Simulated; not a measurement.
WS2 sheet (P-6m2):

```
CELL_PARAMETERS angstrom
3.18739 0.00000 0.00000
-1.59369 2.76036 0.00000
0.00000 0.00000 18.14000
ATOMIC_POSITIONS crystal
W 0.00000 0.00000 0.50000
S 0.33333 0.66667 0.41339
S 0.33333 0.66667 0.58661
```

Question: How large are the leading components of χ(2) far below the gap, by density functional theory with PBE, without spin-orbit coupling?

Answer: By program:

| component | unnamed code, PBE, with local fields (nm·pm/V) |
| --- | --- |
| xxy | 19.9 |
| yyy | 19.9 |

Sizes are given without sign. The space group P-6m2 has no centre of inversion. A semilocal gap that is too small makes χ(2) too large.

What the underlying runs cost (PBE, WS2, 3 atoms, k-mesh 10×10×1, cutoff 420 eV), all on 4 threads of Arm Neoverse V2, shared host:

| run | wall time |
| --- | --- |
| cell relaxation | 6.5 s |
| SCF and bands | 2.9 s |
| dielectric response | 6.6 min |

[Logs are printed without paths, hosts, clocks, repeated set-up lines and the standing remarks that a program may print on its own settings, such as how far it seeks lower states.]
